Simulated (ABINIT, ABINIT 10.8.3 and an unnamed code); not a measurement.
# Do two plane-wave codes agree on SiC (P6_3mc)?

Wanted: a cross-check of GW on SiC (P6_3mc) between programs and kinds of potentials.

Program: ABINIT 10.8.3 and the unnamed code. Level of theory: PBE and many-body steps on it, plane waves. Results are calculated unless marked as measured.

## (1) The starting structure

It takes space group P6_3mc (No. 186, hexagonal). The conventional cell has a = 3.076 Å, b = 3.076 Å, c = 10.071 Å, α = 90.00°, β = 90.00°, γ = 120.00°. Nearest to Si lie 4 C at 1.88 to 1.89 Å. Nearest to C lie 4 Si at 1.88 to 1.89 Å. C has 4 Si at 1.88 to 1.89 Å nearest. Farther neighbours are not listed.

Coordinates:

```cif
data_structure
_symmetry_space_group_name_H-M 'P 1'
_symmetry_Int_Tables_number 1
_cell_length_a 3.0757
_cell_length_b 3.0757
_cell_length_c 10.0706
_cell_angle_alpha 90.000
_cell_angle_beta 90.000
_cell_angle_gamma 120.000
_cell_volume 82.50
loop_
_atom_site_label
_atom_site_type_symbol
_atom_site_fract_x
_atom_site_fract_y
_atom_site_fract_z
_atom_site_occupancy
Si1 Si 0.66667 0.33333 0.93784 1
Si2 Si 0.33333 0.66667 0.43784 1
Si3 Si 0.00000 0.00000 0.68789 1
Si4 Si 0.00000 0.00000 0.18789 1
C5 C 0.66667 0.33333 0.74980 1
C6 C 0.33333 0.66667 0.24980 1
C7 C 0.00000 0.00000 0.50046 1
C8 C 0.00000 0.00000 0.00046 1
```

The cell and positions are those that the Materials Project relaxed with its own functionals (PBE, PBE+U or r2SCAN), kept fixed.

## (2) Empty states on the mesh, 6×6×2 mesh, 599 bands

This step: ABINIT 10.8.3; DFT, PBE, plane waves, norm-conserving pseudopotentials.

The sums over transitions need many empty states on a uniform mesh; this step solves for them.

Input file run.abi:

```
acell 3*1.0 Angstrom
rprim 
  3.075694149693 -0.000000000023 0.000000000000
  -1.537847074826 2.663629267917 0.000000000000
  0.000000000000 0.000000000000 10.070646480000
ntypat 2
znucl 14 6
natom 8
typat 1 1 1 1 2 2 2 2
xred 
  0.666666666667 0.333333333333 0.937841980000
  0.333333333333 0.666666666667 0.437841980000
  -0.000000000000 -0.000000000000 0.687894380000
  -0.000000000000 -0.000000000000 0.187894380000
  0.666666666667 0.333333333333 0.749802590000
  0.333333333333 0.666666666667 0.249802590000
  -0.000000000000 -0.000000000000 0.500460050000
  -0.000000000000 -0.000000000000 0.000460050000
pp_dirpath "pseudos"
pseudos "Si.upf, C.upf"
ecut 37
ngkpt 6 6 2
nshiftk 1
shiftk 0 0 0
kptopt 1
chksymbreak 0
iscf -2
irdden 1
istwfk *1
nband 599
nbdbuf 54
tolwfr 1e-09
nstep 60
prtvol 0
indata_prefix "in"
outdata_prefix "out"
tmpdata_prefix "tmp"
```

Started as:

```sh
> OMP_NUM_THREADS=1 mpirun -n 16 abinit run.abi > log
```

Numbers of over 12 decimals in the logs are rounded to 6 here.

The log of the run:

```text
.Version 10.8.3 of ABINIT. v10.8.2 released Aug 2026.

 Symmetries : space group P6_3 m c (#186); Bravais hP (primitive hexag.)
[... echo of the input left out ...]
== DATASET  1 ==================================================================
-   mpi_nproc: 16, omp_nthreads: 1 (-1 if OMP is not activated)
-    --> not optimal distribution: autoparal keyword recommended in input file <--

--- !DatasetInfo
iteration_state: {dtset: 1, }
dimensions: {natom: 8, nkpt: 14, mband: 599, nsppol: 1, nspinor: 1, nspden: 1, mpw: 6030, }
cutoff_energies: {ecut:  37.0, pawecutdg:  -1.0, }
[...]
7.15816    7.16356    7.16578    7.16578    7.17222    7.17222    7.18853    7.19671
   7.19671    7.25154    7.26999    7.28419    7.28420    7.31090    7.34364    7.36397
   7.36473    7.37423    7.37785    7.40890    7.41802    7.43226    7.44002
 prteigrs : prtvol=0 or 1, do not print more k-points.

== END DATASET(S) ==============================================================
================================================================================

 -outvars: echo values of variables after computation  --------
            nband         599
             nkpt          14
          spgroup         186
 [... the other variables as echoed above ...]

 Calculation completed.
```

Run time: 15 min. Hardware: 16 MPI ranks of Arm Neoverse N1, shared host; peak memory 2.1 GiB.

This step gave:

```yaml
gap: 2.228 eV
k_of_the_valence_top: 0, 0, 0
k_of_the_conduction_bottom: 0.5, 0, 0
least_direct_gap: 3.353 eV
k_points_computed: 14
lowest_point_of_the_top_converged_band_above_the_valence_top: 181.2727 eV
```

On this mesh the gap is 2.228 eV.

The density comes from a self-consistent run that is not shown.

## (3) Screening, 6×6×2 mesh, 232 bands, screening to 176.9 eV

The RPA dielectric matrix is built and inverted for each q.

This step: RPA screening on PBE, plane waves, norm-conserving pseudopotentials.

run.abi, as its differences from that of step 2:

```diff
@@ -26,10 +26,11 @@
 chksymbreak 0
-iscf -2
-irdden 1
 istwfk *1
-nband 599
-nbdbuf 54
-tolwfr 1e-09
-nstep 60
-prtvol 0
+occopt 1
+irdwfk 1
+optdriver 3
+nband 232
+ecuteps 6.5
+inclvkb 2
+awtr 1
+symchi 1
 indata_prefix "in"
```

The log of the run:

```text
.Version 10.8.3 of ABINIT. v10.8.2 released Aug 2026.

 Symmetries : space group P6_3 m c (#186); Bravais hP (primitive hexag.)
[... echo of the input left out ...]
== DATASET  1 ==================================================================
-   mpi_nproc: 16, omp_nthreads: 1 (-1 if OMP is not activated)

--- !DatasetInfo
iteration_state: {dtset: 1, }
dimensions: {natom: 8, nkpt: 14, mband: 232, nsppol: 1, nspinor: 1, nspden: 1, mpw: 6030, }
cutoff_energies: {ecut:  37.0, pawecutdg:  -1.0, }
electrons: {nelect:   3.20000000E+01, charge:   0.00000000E+00, occopt:   1.00000000E+00, tsmear:   1.00000000E-02, }

 SCREENING: Calculation of the susceptibility and dielectric matrices

 Based on a program developped by R.W. Godby, V. Olevano, G. Onida, and L. Reining.
 Incorporated in ABINIT by V. Olevano, G.-M. Rignanese, and M. Torrent.
.Using double precision arithmetic ; gwpc =  8

[... cell and pseudopotentials left out ...]
--------------------------------------------------------------------------------

 ==== K-mesh for the wavefunctions ====
 Number of points in the irreducible wedge :    14
[... list of points left out ...]
 Together with 12 symmetry operations and time-reversal symmetry
 yields    72 points in the full Brillouin Zone.

 ==== Q-mesh for the screening function ====
 Number of points in the irreducible wedge :    14
[... list of points left out ...]
 Together with 12 symmetry operations and time-reversal symmetry
 yields    72 points in the full Brillouin Zone.

 setmesh: FFT mesh size selected  =    24x   24x   80
          total number of points  =        46080

 vcoul_init : cutoff-mode = AUXILIARY_FUNCTION
 q-points for optical limit:   1
     1)      0.000010    0.000020    0.000030

- screening: taking advantage of time-reversal symmetry
- Maximum band index for partially occupied states nbvw = 16
- Remaining bands to be divided among processors   nbcw = 216
- Number of bands treated by each node ~13

 Number of electrons calculated from density =   32.0000; Expected =   32.0000
 average of density, n =  0.057475
 r_s =    1.6075
 omega_plasma =   23.1257 [eV]

 calculating chi0 at frequencies [eV] :
  1    0.000000E+00    0.000000E+00
  2    0.000000E+00    2.312571E+01

--------------------------------------------------------------------------------
  q-point number  1        q = ( 0.000000, 0.000000, 0.000000) [r.l.u.]
--------------------------------------------------------------------------------
[... chi0 elements left out ...]
 For q-point:  0.000010 0.000020 0.000030
  dielectric constant =   6.9579
  dielectric constant without local fields =   7.6132

  Average fulfillment of the sum rule on Im[epsilon] for q-point    1 :     89.71  [%]
[... wings left out ...]
  q-point number  2        q = ( 0.166667, 0.000000, 0.000000) [r.l.u.]
--------------------------------------------------------------------------------
[... chi0 elements left out ...]
  Average fulfillment of the sum rule on Im[epsilon] for q-point    2 :     91.46  [%]

 [... 12 further q-points ...]
```

It took 10 min on 16 MPI ranks; peak memory 7.4 GiB.

This step gave:

- ε∞ with local fields, on this mesh, along the program's q direction: 6.958
- the same without local fields: 7.613
- plasma frequency: 23.13 eV
- plane waves in the screening matrix: 447

Local fields lower ε∞ by 9 %.

## (4) ABINIT, norm-conserving, Godby-Needs plasmon pole

The self-energy is evaluated for the states that the input lists, and the levels follow from it, in one-shot runs by the linearised quasiparticle equation.

This step: G0W0 on PBE, plane waves, norm-conserving pseudopotentials.

run.abi, as its differences from that of step 3:

```diff
@@ -29,8 +29,17 @@
 irdwfk 1
-optdriver 3
+optdriver 4
 nband 232
+gwcalctyp 0
+ecutsigx 37
+symsigma 1
+nkptgw 2
+kptgw 
+  0.0000000000 0.0000000000 0.0000000000
+  0.5000000000 0.0000000000 0.0000000000
+bdgw 
+  15 18
+  15 18
 ecuteps 6.5
-inclvkb 2
-awtr 1
-symchi 1
+irdscr 1
+ppmodel 1
 indata_prefix "in"
```

The log of the run:

```text
.Version 10.8.3 of ABINIT. v10.8.2 released Aug 2026.

 Symmetries : space group P6_3 m c (#186); Bravais hP (primitive hexag.)
[... echo of the input left out ...]
== DATASET  1 ==================================================================
-   mpi_nproc: 16, omp_nthreads: 1 (-1 if OMP is not activated)

--- !DatasetInfo
iteration_state: {dtset: 1, }
dimensions: {natom: 8, nkpt: 14, mband: 232, nsppol: 1, nspinor: 1, nspden: 1, mpw: 6030, }
cutoff_energies: {ecut:  37.0, pawecutdg:  -1.0, }
electrons: {nelect:   3.20000000E+01, charge:   0.00000000E+00, occopt:   1.00000000E+00, tsmear:   1.00000000E-02, }

 SIGMA: Calculation of the GW corrections

 Based on a program developped by R.W. Godby, V. Olevano, G. Onida, and L. Reining.
 Incorporated in ABINIT by V. Olevano, G.-M. Rignanese, and M. Torrent.
.Using double precision arithmetic ; gwpc =  8

[... cell and pseudopotentials left out ...]
--------------------------------------------------------------------------------

 ==== K-mesh for the wavefunctions ====
 Number of points in the irreducible wedge :    14
[... list of points left out ...]
 Together with 12 symmetry operations and time-reversal symmetry
 yields    72 points in the full Brillouin Zone.

 ==== Q-mesh for screening function ====
 Number of points in the irreducible wedge :    14
[... list of points left out ...]
 Together with 12 symmetry operations and time-reversal symmetry
 yields    72 points in the full Brillouin Zone.

 vcoul_init : cutoff-mode = AUXILIARY_FUNCTION
 q-points for optical limit:   1
     1)      0.000010    0.000020    0.000030
 setmesh: FFT mesh size selected  =    27x   27x  108
          total number of points  =        78732

 Number of electrons calculated from density =   32.0000; Expected =   32.0000
 average of density, n =  0.057475
 r_s =    1.6075
 omega_plasma =   23.1257 [eV]

 === KS Band Gaps ===
  >>>> For spin  1
   Minimum direct gap =   3.3532 [eV], located at k-point      :   0.5000  0.0000  0.0000
   Fundamental gap    =   2.2280 [eV], Top of valence bands at :   0.0000  0.0000  0.0000
                                       Bottom of conduction at :   0.5000  0.0000  0.0000
 SIGMA fundamental parameters:
 PLASMON POLE MODEL  1
 number of plane-waves for SigmaX                 5975
 number of plane-waves for SigmaC and W            447
 number of plane-waves for wavefunctions          5975
 number of bands                                   232
 number of independent spin polarizations            1
 number of spinorial components                      1
 number of k-points in IBZ                          14
 number of q-points in IBZ                          14
 number of symmetry operations                      12
 number of k-points in BZ                           72
 number of q-points in BZ                           72
 number of frequencies for dSigma/dE                 9
 frequency step for dSigma/dE [eV]                0.25
 number of omega for Sigma on real axis              0
 max omega for Sigma on real axis  [eV]           0.00
 zcut for avoiding poles [eV]                     0.10

 EPSILON^-1 parameters (SCR file):
 dimension of the eps^-1 matrix on file            447
 dimension of the eps^-1 matrix used               447
 number of plane-waves for wavefunctions          5975
 number of bands                                   232
 number of q-points in IBZ                          14
 number of frequencies                               2
 number of real frequencies                          1
 number of imag frequencies                          1

 matrix elements of self-energy operator (all in [eV])

 Perturbative Calculation

--- !SelfEnergy_ee
iteration_state: {dtset: 1, }
kpoint     : [   0.000,    0.000,    0.000, ]
spin       : 1
KS_gap     :    5.111
QP_gap     :    5.959
Delta_QP_KS:    0.848
data: !SigmaeeData |
     Band     E0 <VxcDFT>   SigX SigC(E0)      Z dSigC/dE  Sig(E)    E-E0       E
       15   6.937 -14.981 -17.499   2.058   0.794  -0.259 -15.347  -0.365   6.572
       16   6.937 -14.981 -17.499   2.058   0.794  -0.259 -15.347  -0.365   6.572
       17  12.049 -12.155  -6.942  -4.616   0.807  -0.239 -11.673   0.483  12.531
       18  12.628 -12.067  -6.739  -4.738   0.806  -0.241 -11.591   0.476  13.104

--- !SelfEnergy_ee
iteration_state: {dtset: 1, }
kpoint     : [   0.500,    0.000,    0.000, ]
spin       : 1
KS_gap     :    3.353
QP_gap     :    4.183
Delta_QP_KS:    0.829
data: !SigmaeeData |
     Band     E0 <VxcDFT>   SigX SigC(E0)      Z dSigC/dE  Sig(E)    E-E0       E
       15   5.356 -14.179 -17.221   2.345   0.791  -0.264 -14.731  -0.552   4.804
       16   5.812 -14.518 -17.502   2.335   0.791  -0.264 -15.032  -0.514   5.298
       17   9.166 -10.884  -6.598  -3.902   0.819  -0.221 -10.569   0.315   9.481
       18   9.297 -10.661  -6.270  -4.016   0.821  -0.218 -10.353   0.308   9.604

== END DATASET(S) ==============================================================
================================================================================

 -outvars: echo values of variables after computation  --------
           etotal      0.0000000000E+00
            nband         232
             nkpt          14
          spgroup         186
 [... the other variables as echoed above ...]

 Calculation completed.
```

Wall time 53 s (16 MPI ranks); peak memory 6.8 GiB.

Numbers from this step:

```
G0W0 gap on the points computed              : 2.909 eV
starting gap on the mesh                     : 2.228 eV
k of the valence top                         : 0, 0, 0
k of the conduction bottom                   : 0.5, 0, 0
Z at the valence top                         : 0.794
Z at the conduction bottom                   : 0.819
least direct G0W0 gap on the computed points : 4.183 eV
```

The gap on the mesh goes from 2.23 eV to 2.91 eV, a correction of +0.68 eV.

## (5) Screening, 6×6×2 mesh, 232 bands, screening to 176.9 eV

This step: RPA screening on PBE, plane waves, norm-conserving pseudopotentials.

run.abi, as its differences from that of step 4:

```diff
@@ -29,17 +29,14 @@
 irdwfk 1
-optdriver 4
+optdriver 3
 nband 232
-gwcalctyp 0
-ecutsigx 37
-symsigma 1
-nkptgw 2
-kptgw 
-  0.0000000000 0.0000000000 0.0000000000
-  0.5000000000 0.0000000000 0.0000000000
-bdgw 
-  15 18
-  15 18
 ecuteps 6.5
-irdscr 1
-ppmodel 1
+inclvkb 2
+awtr 1
+symchi 1
+gwcalctyp 2
+nfreqre 16
+freqremax 40 eV
+nfreqim 8
+spmeth 1
+nomegasf 120
 indata_prefix "in"
```

The log of the run:

```text
.Version 10.8.3 of ABINIT. v10.8.2 released Aug 2026.

 Symmetries : space group P6_3 m c (#186); Bravais hP (primitive hexag.)
[... echo of the input left out ...]
== DATASET  1 ==================================================================
-   mpi_nproc: 16, omp_nthreads: 1 (-1 if OMP is not activated)

--- !DatasetInfo
iteration_state: {dtset: 1, }
dimensions: {natom: 8, nkpt: 14, mband: 232, nsppol: 1, nspinor: 1, nspden: 1, mpw: 6030, }
cutoff_energies: {ecut:  37.0, pawecutdg:  -1.0, }
electrons: {nelect:   3.20000000E+01, charge:   0.00000000E+00, occopt:   1.00000000E+00, tsmear:   1.00000000E-02, }

 SCREENING: Calculation of the susceptibility and dielectric matrices

 Based on a program developped by R.W. Godby, V. Olevano, G. Onida, and L. Reining.
 Incorporated in ABINIT by V. Olevano, G.-M. Rignanese, and M. Torrent.
.Using double precision arithmetic ; gwpc =  8

[... cell and pseudopotentials left out ...]
--------------------------------------------------------------------------------

 ==== K-mesh for the wavefunctions ====
 Number of points in the irreducible wedge :    14
[... list of points left out ...]
 Together with 12 symmetry operations and time-reversal symmetry
 yields    72 points in the full Brillouin Zone.

 ==== Q-mesh for the screening function ====
 Number of points in the irreducible wedge :    14
[... list of points left out ...]
 Together with 12 symmetry operations and time-reversal symmetry
 yields    72 points in the full Brillouin Zone.

 setmesh: FFT mesh size selected  =    24x   24x   80
          total number of points  =        46080

 vcoul_init : cutoff-mode = AUXILIARY_FUNCTION
 q-points for optical limit:   1
     1)      0.000010    0.000020    0.000030

- screening: taking advantage of time-reversal symmetry
- Maximum band index for partially occupied states nbvw = 16
- Remaining bands to be divided among processors   nbcw = 216
- Number of bands treated by each node ~13

 Number of electrons calculated from density =   32.0000; Expected =   32.0000
 average of density, n =  0.057475
 r_s =    1.6075
 omega_plasma =   23.1257 [eV]

 calculating chi0 at frequencies [eV] :
  1    0.000000E+00    0.000000E+00
  2    2.666667E+00    0.000000E+00
  3    5.333333E+00    0.000000E+00
[...]
23    0.000000E+00    5.889717E+01
 24    0.000000E+00    8.292785E+01

--------------------------------------------------------------------------------
  q-point number  1        q = ( 0.000000, 0.000000, 0.000000) [r.l.u.]
--------------------------------------------------------------------------------
[... chi0 elements left out ...]
  [... further frequencies ...]

 No. of calculated frequencies >  15, stop printing
 For q-point:  0.000010 0.000020 0.000030
  dielectric constant =   6.9951
  dielectric constant without local fields =   7.6559

  Average fulfillment of the sum rule on Im[epsilon] for q-point    1 :     89.71  [%]
[... wings left out ...]
  q-point number  2        q = ( 0.166667, 0.000000, 0.000000) [r.l.u.]
--------------------------------------------------------------------------------
[... chi0 elements left out ...]
  [... further frequencies ...]

 No. of calculated frequencies >  15, stop printing
  Average fulfillment of the sum rule on Im[epsilon] for q-point    2 :     91.46  [%]

 [... 12 further q-points ...]
```

The job ended after 12 min (16 MPI ranks; peak memory 9.7 GiB).

This step gave:

| Quantity | Value |
| --- | --- |
| ε∞ with local fields, on this mesh, along the program's q direction | 6.995 |
| the same without local fields | 7.656 |
| plasma frequency | 23.13 eV |
| plane waves in the screening matrix | 447 |

(Continued in part 2 of 2.)

[Paths, hosts, dates, memory and timing lines, banners, echoed tables and standing remarks are left out of the program output.]

[Logs are printed without paths, hosts, clocks, repeated set-up lines and the standing remarks that a program may print on its own settings, such as how far it seeks lower states.]

[Runs of the session that timed out or met a known fault of the program may be left out.]

[Hosts, paths, dates, database ids (printed as entryN), source tags and the programs' standing remarks are cut or masked in the printed files.]

[G0W0 gaps are taken among the corrected bands and points alone; a level outside them can change the order at an edge.]

[Where the unnamed code stands beside ABINIT at settings called matched, ABINIT's density can come from a denser mesh and the files from another edition; pairs whose starting gaps differed by over 0.03 eV were left out, so agreement reads better than it is.]
